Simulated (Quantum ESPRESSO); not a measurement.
# BaF2 (Frankdicksonite): zone-centre phonons, part 2 of 4

Which modes does BaF2 (Frankdicksonite) have at the zone centre?

Quantum ESPRESSO 7.5; DFT LDA, scalar-relativistic, plane waves, PseudoDojo norm-conserving pseudopotentials.

So far. Step 2 (A probe with smearing): A gap of 6.5 eV opens on this mesh, so the crystal is taken as an insulator; the start stands at -4.1 GPa. Step 4 (Ground state): The cell stands at -0.008 GPa, close enough for phonons.

### 5. Zone-centre response

At q = 0 one unit cell holds all displacements; symmetry groups them into irreducible representations that are solved one by one. The response to a field gives ε∞ and the Born charges, which polar modes need.

ph.in reads:

```
phonons
 &inputph
    prefix='x',
    outdir='./tmp',
    fildyn='g.dyn',
    tr2_ph=1.0d-18,
    epsil=.true.,
 /
0.000000000000 0.000000000000 0.000000000000
```

Started as:

```console
$ OMP_NUM_THREADS=1 mpirun -n 4 ph.x -nk 4 -in ph.in > ph.out
```

The program printed:

```text
[banners, grids, parts of the stress and lines that vanish by symmetry left out]
[banner, memory and clock lines left out]
Program PHONON v.7.5

     ./tmp/x.save/

     IMPORTANT: XC functional enforced from input :
     Exchange-correlation= PW
                           (   1   4   0   0   0   0   0)
     Any further DFT definition will be discarded
     Please, verify this is what you really want

     G-vector sticks info

     Reading collected, re-writing distributed wavefunctions in ./tmp/

     Number and degeneracy of irreps per q-point
       N         xq(1)         xq(2)         xq(3)   N irreps
       1   0.000000000   0.000000000   0.000000000       3
        3   3   3

     Calculation of q =    0.0000000   0.0000000   0.0000000

     phonons

     bravais-lattice index     =            2
     lattice parameter (alat)  =      11.4517  a.u.
     unit-cell volume          =     375.4501 (a.u.)^3
     number of atoms/cell      =            3
     number of atomic types    =            2
     kinetic-energy cut-off    =      92.0000  Ry
     charge density cut-off    =     368.0000  Ry
     convergence threshold     =      1.0E-18
     beta                      =       0.7000
     number of iterations used =            4
     Exchange-correlation= PW
                           (   1   4   0   0   0   0   0)

     celldm(1)=   11.45172  celldm(2)=    0.00000  celldm(3)=    0.00000
     celldm(4)=    0.00000  celldm(5)=    0.00000  celldm(6)=    0.00000

     crystal axes: (cart. coord. in units of alat)
               a(1) = ( -0.5000  0.0000  0.5000 )
               a(2) = (  0.0000  0.5000  0.5000 )
               a(3) = ( -0.5000  0.5000  0.0000 )

     reciprocal axes: (cart. coord. in units 2 pi/alat)
               b(1) = ( -1.0000 -1.0000  1.0000 )
               b(2) = (  1.0000  1.0000  1.0000 )
               b(3) = ( -1.0000  1.0000 -1.0000 )

     Atoms inside the unit cell:

     Cartesian axes

     site n.  atom      mass           positions (alat units)
        1  Ba    137.3270   tau(    1) = (    0.00000    0.00000    0.00000  )
        2  F      18.9984   tau(    2) = (   -0.75000    0.75000    0.75000  )
        3  F      18.9984   tau(    3) = (   -0.25000    0.25000    0.25000  )

     Computing dynamical matrix for
                    q = (   0.0000000   0.0000000   0.0000000 )

     49 Sym.Ops. (with q -> -q+G )

     G cutoff = 1222.4457  (  44735 G-vectors)     FFT grid: ( 50, 50, 50)
     number of k points=    29
                       cart. coord. in units 2pi/alat
        k(    1) = (   0.0000000   0.0000000   0.0000000), wk =   0.0039062
        k(    2) = (  -0.1250000   0.1250000  -0.1250000), wk =   0.0312500
        k(    3) = (  -0.2500000   0.2500000  -0.2500000), wk =   0.0312500
        [... further k-points left out ...]

     PseudoPot. # 1 for Ba read from file:
     ./pseudo/Ba.upf
     Pseudo is Norm-conserving + core correction, Zval = 10.0
     Using radial grid of 1912 points,  6 beta functions with:
                l(1) =   0
                l(2) =   0
                l(3) =   1
                l(4) =   1
                l(5) =   2
                l(6) =   2

     PseudoPot. # 2 for F  read from file:
     ./pseudo/F.upf
     Pseudo is Norm-conserving + core correction, Zval =  7.0
     Using radial grid of  824 points,  5 beta functions with:
                l(1) =   0
                l(2) =   0
                l(3) =   1
                l(4) =   1
                l(5) =   2

     Mode symmetry, O_h (m-3m)  point group:

     Electric field:
     Dielectric constant
     Born effective charges as d Force / d E

     Atomic displacements:
     There are    3 irreducible representations

     Representation     1      3 modes -  To be done

     Representation     2      3 modes -  To be done

     Representation     3      3 modes -  To be done

     Alpha used in Ewald sum =   2.8000

     Electric Fields Calculation

      iter #   1   av.it.:   6.4
      thresh= 1.000E-02 alpha_mix =  0.700 |ddv_scf|^2 =  2.499E-08

      iter #   2   av.it.:  13.1
      thresh= 1.581E-05 alpha_mix =  0.700 |ddv_scf|^2 =  2.408E-09

      iter #   3   av.it.:  12.9
      thresh= 4.907E-06 alpha_mix =  0.700 |ddv_scf|^2 =  1.218E-11

      iter #   4   av.it.:  13.2
      thresh= 3.490E-07 alpha_mix =  0.700 |ddv_scf|^2 =  3.850E-13

      iter #   5   av.it.:  12.5
      thresh= 6.205E-08 alpha_mix =  0.700 |ddv_scf|^2 =  7.056E-15

      iter #   6   av.it.:  13.2
      thresh= 8.400E-09 alpha_mix =  0.700 |ddv_scf|^2 =  1.782E-17

      iter #   7   av.it.:  13.3
      thresh= 4.221E-10 alpha_mix =  0.700 |ddv_scf|^2 =  8.533E-19

     End of electric fields calculation

          Dielectric constant in cartesian axis

          (       2.449200150      -0.000000000       0.000000000 )
          (       0.000000000       2.449200150      -0.000000000 )
          (       0.000000000      -0.000000000       2.449200150 )

          Effective charges (d Force / dE) in cartesian axis without acoustic sum rule applied (asr)

           atom    1  Ba    Mean Z*:        2.61733
      Ex  (        2.61733        0.00000       -0.00000 )
      Ey  (        0.00000        2.61733       -0.00000 )
      Ez  (       -0.00000       -0.00000        2.61733 )
           atom    2  F     Mean Z*:       -1.30882
      Ex  (       -1.30882        0.00000        0.00000 )
      Ey  (        0.00000       -1.30882        0.00000 )
      Ez  (        0.00000        0.00000       -1.30882 )
           atom    3  F     Mean Z*:       -1.30882
      Ex  (       -1.30882        0.00000       -0.00000 )
      Ey  (       -0.00000       -1.30882       -0.00000 )
      Ez  (       -0.00000       -0.00000       -1.30882 )

          Effective charges Sum: Mean:       -0.00030
             -0.00030        0.00000       -0.00000
              0.00000       -0.00030       -0.00000
             -0.00000       -0.00000       -0.00030

          Effective charges (d Force / dE) in cartesian axis with asr applied:
           atom    1  Ba    Mean Z*:        2.61744
      E*x (        2.61744        0.00000        0.00000 )
      E*y (        0.00000        2.61744       -0.00000 )
      E*z (       -0.00000       -0.00000        2.61744 )
           atom    2  F     Mean Z*:       -1.30872
      E*x (       -1.30872       -0.00000        0.00000 )
      E*y (        0.00000       -1.30872        0.00000 )
      E*z (        0.00000        0.00000       -1.30872 )
           atom    3  F     Mean Z*:       -1.30872
      E*x (       -1.30872       -0.00000       -0.00000 )
      E*y (       -0.00000       -1.30872       -0.00000 )
      E*z (       -0.00000       -0.00000       -1.30872 )

     Representation #   1 modes #   1   2   3

     Self-consistent Calculation

      iter #   1   av.it.:   7.7
      thresh= 1.000E-02 alpha_mix =  0.700 |ddv_scf|^2 =  5.254E-07

      iter #   2   av.it.:  13.5
      thresh= 7.248E-05 alpha_mix =  0.700 |ddv_scf|^2 =  7.329E-09

      iter #   3   av.it.:  13.4
      thresh= 8.561E-06 alpha_mix =  0.700 |ddv_scf|^2 =  1.939E-11

      iter #   4   av.it.:  13.2
      thresh= 4.404E-07 alpha_mix =  0.700 |ddv_scf|^2 =  4.265E-13

      iter #   5   av.it.:  13.5
      thresh= 6.531E-08 alpha_mix =  0.700 |ddv_scf|^2 =  3.653E-15

      iter #   6   av.it.:  13.7
      thresh= 6.044E-09 alpha_mix =  0.700 |ddv_scf|^2 =  9.974E-18

      iter #   7   av.it.:  13.0
      thresh= 3.158E-10 alpha_mix =  0.700 |ddv_scf|^2 =  6.207E-19

     End of self-consistent calculation

     Convergence has been achieved

     Representation #   2 modes #   4   5   6

     Self-consistent Calculation

[...]
End of self-consistent calculation

     Convergence has been achieved

     Representation #   3 modes #   7   8   9

     Self-consistent Calculation

      iter #   1   av.it.:   6.6
      thresh= 1.000E-02 alpha_mix =  0.700 |ddv_scf|^2 =  1.323E-07

      iter #   2   av.it.:  13.1
      thresh= 3.637E-05 alpha_mix =  0.700 |ddv_scf|^2 =  1.116E-08

      iter #   3   av.it.:  13.0
      thresh= 1.057E-05 alpha_mix =  0.700 |ddv_scf|^2 =  1.147E-10

      iter #   4   av.it.:  12.9
      thresh= 1.071E-06 alpha_mix =  0.700 |ddv_scf|^2 =  1.915E-13

      iter #   5   av.it.:  13.2
      thresh= 4.376E-08 alpha_mix =  0.700 |ddv_scf|^2 =  6.750E-16

      iter #   6   av.it.:  13.6
      thresh= 2.598E-09 alpha_mix =  0.700 |ddv_scf|^2 =  9.385E-18

      iter #   7   av.it.:  13.8
      thresh= 3.064E-10 alpha_mix =  0.700 |ddv_scf|^2 =  2.078E-19

     End of self-consistent calculation

     Convergence has been achieved

     Number of q in the star =    1
     List of q in the star:
          1   0.000000000   0.000000000   0.000000000

          Dielectric constant in cartesian axis

          (       2.449200150      -0.000000000       0.000000000 )
          (       0.000000000       2.449200150      -0.000000000 )
          (       0.000000000      -0.000000000       2.449200150 )

          Effective charges (d Force / dE) in cartesian axis without acoustic sum rule applied (asr)

           atom    1  Ba    Mean Z*:        2.61733
      Ex  (        2.61733        0.00000       -0.00000 )
      Ey  (        0.00000        2.61733       -0.00000 )
      Ez  (       -0.00000       -0.00000        2.61733 )
           atom    2  F     Mean Z*:       -1.30882
      Ex  (       -1.30882        0.00000        0.00000 )
      Ey  (        0.00000       -1.30882        0.00000 )
      Ez  (        0.00000        0.00000       -1.30882 )
           atom    3  F     Mean Z*:       -1.30882
      Ex  (       -1.30882        0.00000       -0.00000 )
      Ey  (       -0.00000       -1.30882       -0.00000 )
      Ez  (       -0.00000       -0.00000       -1.30882 )

          Effective charges Sum: Mean:       -0.00030
             -0.00030        0.00000       -0.00000
              0.00000       -0.00030       -0.00000
             -0.00000       -0.00000       -0.00030

          Effective charges (d Force / dE) in cartesian axis with asr applied:
           atom    1  Ba    Mean Z*:        2.61744
      E*x (        2.61744        0.00000        0.00000 )
      E*y (        0.00000        2.61744       -0.00000 )
      E*z (       -0.00000       -0.00000        2.61744 )
           atom    2  F     Mean Z*:       -1.30872
      E*x (       -1.30872       -0.00000        0.00000 )
      E*y (        0.00000       -1.30872        0.00000 )
      E*z (        0.00000        0.00000       -1.30872 )
           atom    3  F     Mean Z*:       -1.30872
      E*x (       -1.30872       -0.00000       -0.00000 )
      E*y (       -0.00000       -1.30872       -0.00000 )
      E*z (       -0.00000       -0.00000       -1.30872 )

     Diagonalizing the dynamical matrix

     q = (    0.000000000   0.000000000   0.000000000 )

 **************************************************************************
     freq (    1) =      -0.043186 [THz] =      -1.440519 [cm-1]
     freq (    2) =      -0.043186 [THz] =      -1.440519 [cm-1]
     freq (    3) =      -0.043186 [THz] =      -1.440519 [cm-1]
     freq (    4) =       6.060514 [THz] =     202.156992 [cm-1]
     freq (    5) =       6.060514 [THz] =     202.156992 [cm-1]
     freq (    6) =       6.060514 [THz] =     202.156992 [cm-1]
     freq (    7) =       7.755982 [THz] =     258.711726 [cm-1]
     freq (    8) =       7.755982 [THz] =     258.711726 [cm-1]
     freq (    9) =       7.755982 [THz] =     258.711726 [cm-1]
 **************************************************************************

     Mode symmetry, O_h (m-3m)  point group:

     freq (   1-   3) =         -1.4  [cm-1]   --> T_1u G_15  G_4- I
     freq (   4-   6) =        202.2  [cm-1]   --> T_1u G_15  G_4- I
     freq (   7-   9) =        258.7  [cm-1]   --> T_2g G_25' G_5+ R
```

It took 6.5 min on 4 MPI ranks of Arm Neoverse V1, shared host.

This step gave:

```yaml
miss_of_the_charge_sum_rule: 3.10e-4 e
largest_acoustic_frequency_at_the_zone_centre_before_the_sum_rule: -1.44 cm⁻¹
highest_optical_zone_centre_mode_no_lo_to_term: 258.7 cm⁻¹
lowest_optical_zone_centre_mode: 202.2 cm⁻¹
mean_high_frequency_dielectric_constant: 2.449
largest_born_charge_in_size_third_of_the_trace: 2.617 e
```

Born charge (rows field, columns displacement), before the sum rule (e), principal values of the symmetric part by kind of site:

```csv
atom,atoms with these values,low,middle,high,mean
Ba1,1,2.62,2.62,2.62,2.62
F2,2,-1.31,-1.31,-1.31,-1.31
```

In full for F2:

```
-1.31  0.00  0.00
 0.00 -1.31  0.00
 0.00  0.00 -1.31
```

High-frequency dielectric tensor:

```
2.45 0.00 0.00
0.00 2.45 0.00
0.00 0.00 2.45
```

The acoustic modes at Γ come out as far as 1.4 cm⁻¹ from zero, where they should vanish, a small numerical error; the Born charges miss their sum rule by 3.1e-4 e, which is good.

### 6. Modes with the sum rule

A rigid shift of the crystal must cost nothing, but grids and finite bases break this; the acoustic sum rule is imposed before the matrix is diagonalised again. With Born charges the intensities follow, and the static dielectric tensor.

dynmat.in reads:

```
 &input
    fildyn='g.dyn',
    asr='simple',
    fileig='dynmat.eig',
    lperm=.true.,
 /
```

Started as:

```console
$ dynmat.x -in dynmat.in > dynmat.out
```

The program printed:

```text
[banner, memory and clock lines left out]
Program DYNMAT v.7.5

     Reading Dynamical Matrix from file g.dyn
     ...Force constants read
     ...epsilon and Z* read
     A direction for q was not specified:TO-LO splitting will be absent

     Polarizability (A^3 units)
     multiply by 0.674278 for Clausius-Mossotti correction
         6.416145    0.000000    0.000000
        -0.000000    6.416145   -0.000000
         0.000000   -0.000000    6.416145

     IR activities are in (D/A)^2/amu units

# mode   [cm-1]    [THz]      IR
    1     -0.00   -0.0000    0.0000
    2     -0.00   -0.0000    0.0000
    3     -0.00   -0.0000    0.0000
    4    202.18    6.0611    5.3108
    5    202.18    6.0611    5.3108
    6    202.18    6.0611    5.3108
    7    258.73    7.7566    0.0000
    8    258.73    7.7566    0.0000
    9    258.73    7.7566    0.0000

Electronic dielectric permittivity tensor (relative, adimensional)
         2.449200    0.000000    0.000000
        -0.000000    2.449200   -0.000000
         0.000000   -0.000000    2.449200

 ... with zone-center polar mode contributions
         7.429947    0.000000   -0.000000
         0.000000    7.429947   -0.000000
        -0.000000   -0.000000    7.429947

[end of the log left out, with the tail of the file of modes that dynmat.x writes under the same name]
```

Elapsed: 0.46 s, on 1 thread.

Numbers from this step:

```yaml
mean_static_dielectric_constant: 7.430
```

Unit eigenvectors of the mass-weighted matrix after the sum rule; no LO-TO term. Modes at Γ, with each element's share of the kinetic energy:

```csv
mode,frequency (cm⁻¹),symmetry,Ba %,F %
1,0.0,acoustic,78,22
2,0.0,acoustic,78,22
3,0.0,acoustic,78,22
4,202.2,T1u,22,78
5,202.2,T1u,22,78
6,202.2,T1u,22,78
7,258.7,T2g,0,100
8,258.7,T2g,0,100
9,258.7,T2g,0,100
```

Displacements in mode 6 (202.2 cm⁻¹), the largest set to 1:
```
Ba1  0.06 -0.03 -0.28
F2  -0.22  0.12  1.00
F3  -0.22  0.12  1.00
```

Displacements in mode 9 (258.7 cm⁻¹), the largest set to 1:
```
Ba1  0.00  0.00  0.00
F2   0.46  0.08  1.00
F3  -0.46 -0.08 -1.00
```

Degenerate modes summed, no LO-TO term. Infrared lines, with heights relative to the strongest:

```csv
position (cm⁻¹),lines merged,label,"IR intensity, relative"
202,3,T1u,100
259,3,T2g,0.0
```

Static dielectric tensor (ions relaxed, fixed cell):

```
7.43 0.00 0.00
0.00 7.43 0.00
0.00 0.00 7.43
```

The rule moves no optical mode by more than 0.1 cm⁻¹.

### 7. Modes along a direction of q (1 0 0)

A longitudinal polar mode sets up a macroscopic field that stiffens it; the term hangs on the direction from which q goes to zero.

dynmat.in reads:

```
 &input
    fildyn='g.dyn',
    asr='simple',
    fileig='dynmat.eig',
    q(1)=1.0,
    q(2)=0.0,
    q(3)=0.0,
 /
```

Started as:

```console
$ dynmat.x -in dynmat.in > dynmat.out
```

The program printed:

```text
[banner, memory and clock lines left out]
Program DYNMAT v.7.5

     Reading Dynamical Matrix from file g.dyn
     ...Force constants read
     ...epsilon and Z* read

     Polarizability (A^3 units)
     multiply by 0.674278 for Clausius-Mossotti correction
         6.416145    0.000000    0.000000
        -0.000000    6.416145   -0.000000
         0.000000   -0.000000    6.416145

     IR activities are in (D/A)^2/amu units

# mode   [cm-1]    [THz]      IR
    1      0.00    0.0000    0.0000
    2      0.00    0.0000    0.0000
    3      0.00    0.0000    0.0000
    4    202.18    6.0611    5.3108
    5    202.18    6.0611    5.3108
    6    258.73    7.7566    0.0000
    7    258.73    7.7566    0.0000
    8    258.73    7.7566    0.0000
    9    352.14   10.5568    5.3108

[end of the log left out, with the tail of the file of modes that dynmat.x writes under the same name]
```

Run time: 0.46 s. Hardware: 1 thread.

This step gave:

```
highest mode moved by the LO-TO term : 352.1 cm⁻¹
```

Zone-centre frequencies as printed; negative means imaginary. Modes:

```csv
mode,frequency (cm⁻¹)
1,0
2,0
3,0
4,202.2
5,202.2
6,258.7
7,258.7
8,258.7
9,352.1
```

The field moves one mode, from 202 to 352 cm⁻¹; the others stay.

### 8. Self-consistent run for the response, volume × 0.94

Bonds stiffen under compression, so frequencies follow the volume; the atoms are not relaxed anew.

scf.in reads:

```
 &control
    calculation='scf',
    prefix='x',
    outdir='./tmp',
    pseudo_dir='./pseudo',
    tprnfor=.true.,
    tstress=.true.,
 /
 &system
    ibrav=2,
    celldm(1)=11.21794671,
    nat=3,
    ntyp=2,
    ecutwfc=92.0,
    occupations='fixed',
    nbnd=14,
 /
 &electrons
    conv_thr=1.0d-12,
    mixing_beta=0.7,
    electron_maxstep=100,
 /
ATOMIC_SPECIES
 Ba    137.3270  Ba.upf
 F      18.9984  F.upf
ATOMIC_POSITIONS crystal
 Ba     0.000000000   0.000000000   0.000000000
 F      0.750000000   0.750000000   0.750000000
 F      0.250000000   0.250000000   0.250000000
K_POINTS automatic
 8 8 8 0 0 0
```

Started as:

```console
$ OMP_NUM_THREADS=1 mpirun -n 4 pw.x -nk 4 -in scf.in > scf.out
```

The program printed:

```text
[banners, grids, parts of the stress and lines that vanish by symmetry left out]
[banner, memory and clock lines left out]
Program PWSCF v.7.5

[...]
kinetic-energy cutoff     =      92.0000  Ry
     charge density cutoff     =     368.0000  Ry
     scf convergence threshold =      1.0E-12
[...]
Exchange-correlation= SLA  PW   NOGX NOGC
                           (   1   4   0   0   0   0   0)
[...]
48 Sym. Ops., with inversion, found
[...]
number of k points=    29
[...]
End of self-consistent calculation
[...]
highest occupied, lowest unoccupied level (ev):     4.1497   11.1071
!    total energy              =    -155.16477322 Ry
[...]
convergence has been achieved in  13 iterations
[...]
atom    1 type  1   force =     0.00000000    0.00000000    0.00000000
     atom    2 type  2   force =     0.00000000    0.00000000    0.00000000
     atom    3 type  2   force =     0.00000000    0.00000000    0.00000000
     Total force =     0.000000     Total SCF correction =     0.000000
[...]
total   stress  (Ry/bohr**3)                   (kbar)     P=       51.07
[...]
XML data file, charge density, pseudopotentials, collected wavefunctions
```

It took 16 s on 4 MPI ranks; 65 s of CPU time.

Numbers from this step:

```
volume per atom   : 17.43 Å³
pressure          : 5.107 GPa
gap on the k-mesh : 6.957 eV
```

[end of part 2 of 4]

[Host names and launcher messages were left out of these logs when they were recorded.]

[Logs are printed without paths, hosts, clocks, repeated set-up lines and the standing remarks that a program may print on its own settings, such as how far it seeks lower states.]

[Hosts, paths, dates, database ids (printed as entryN), source tags and the programs' standing remarks are cut or masked in the printed files.]
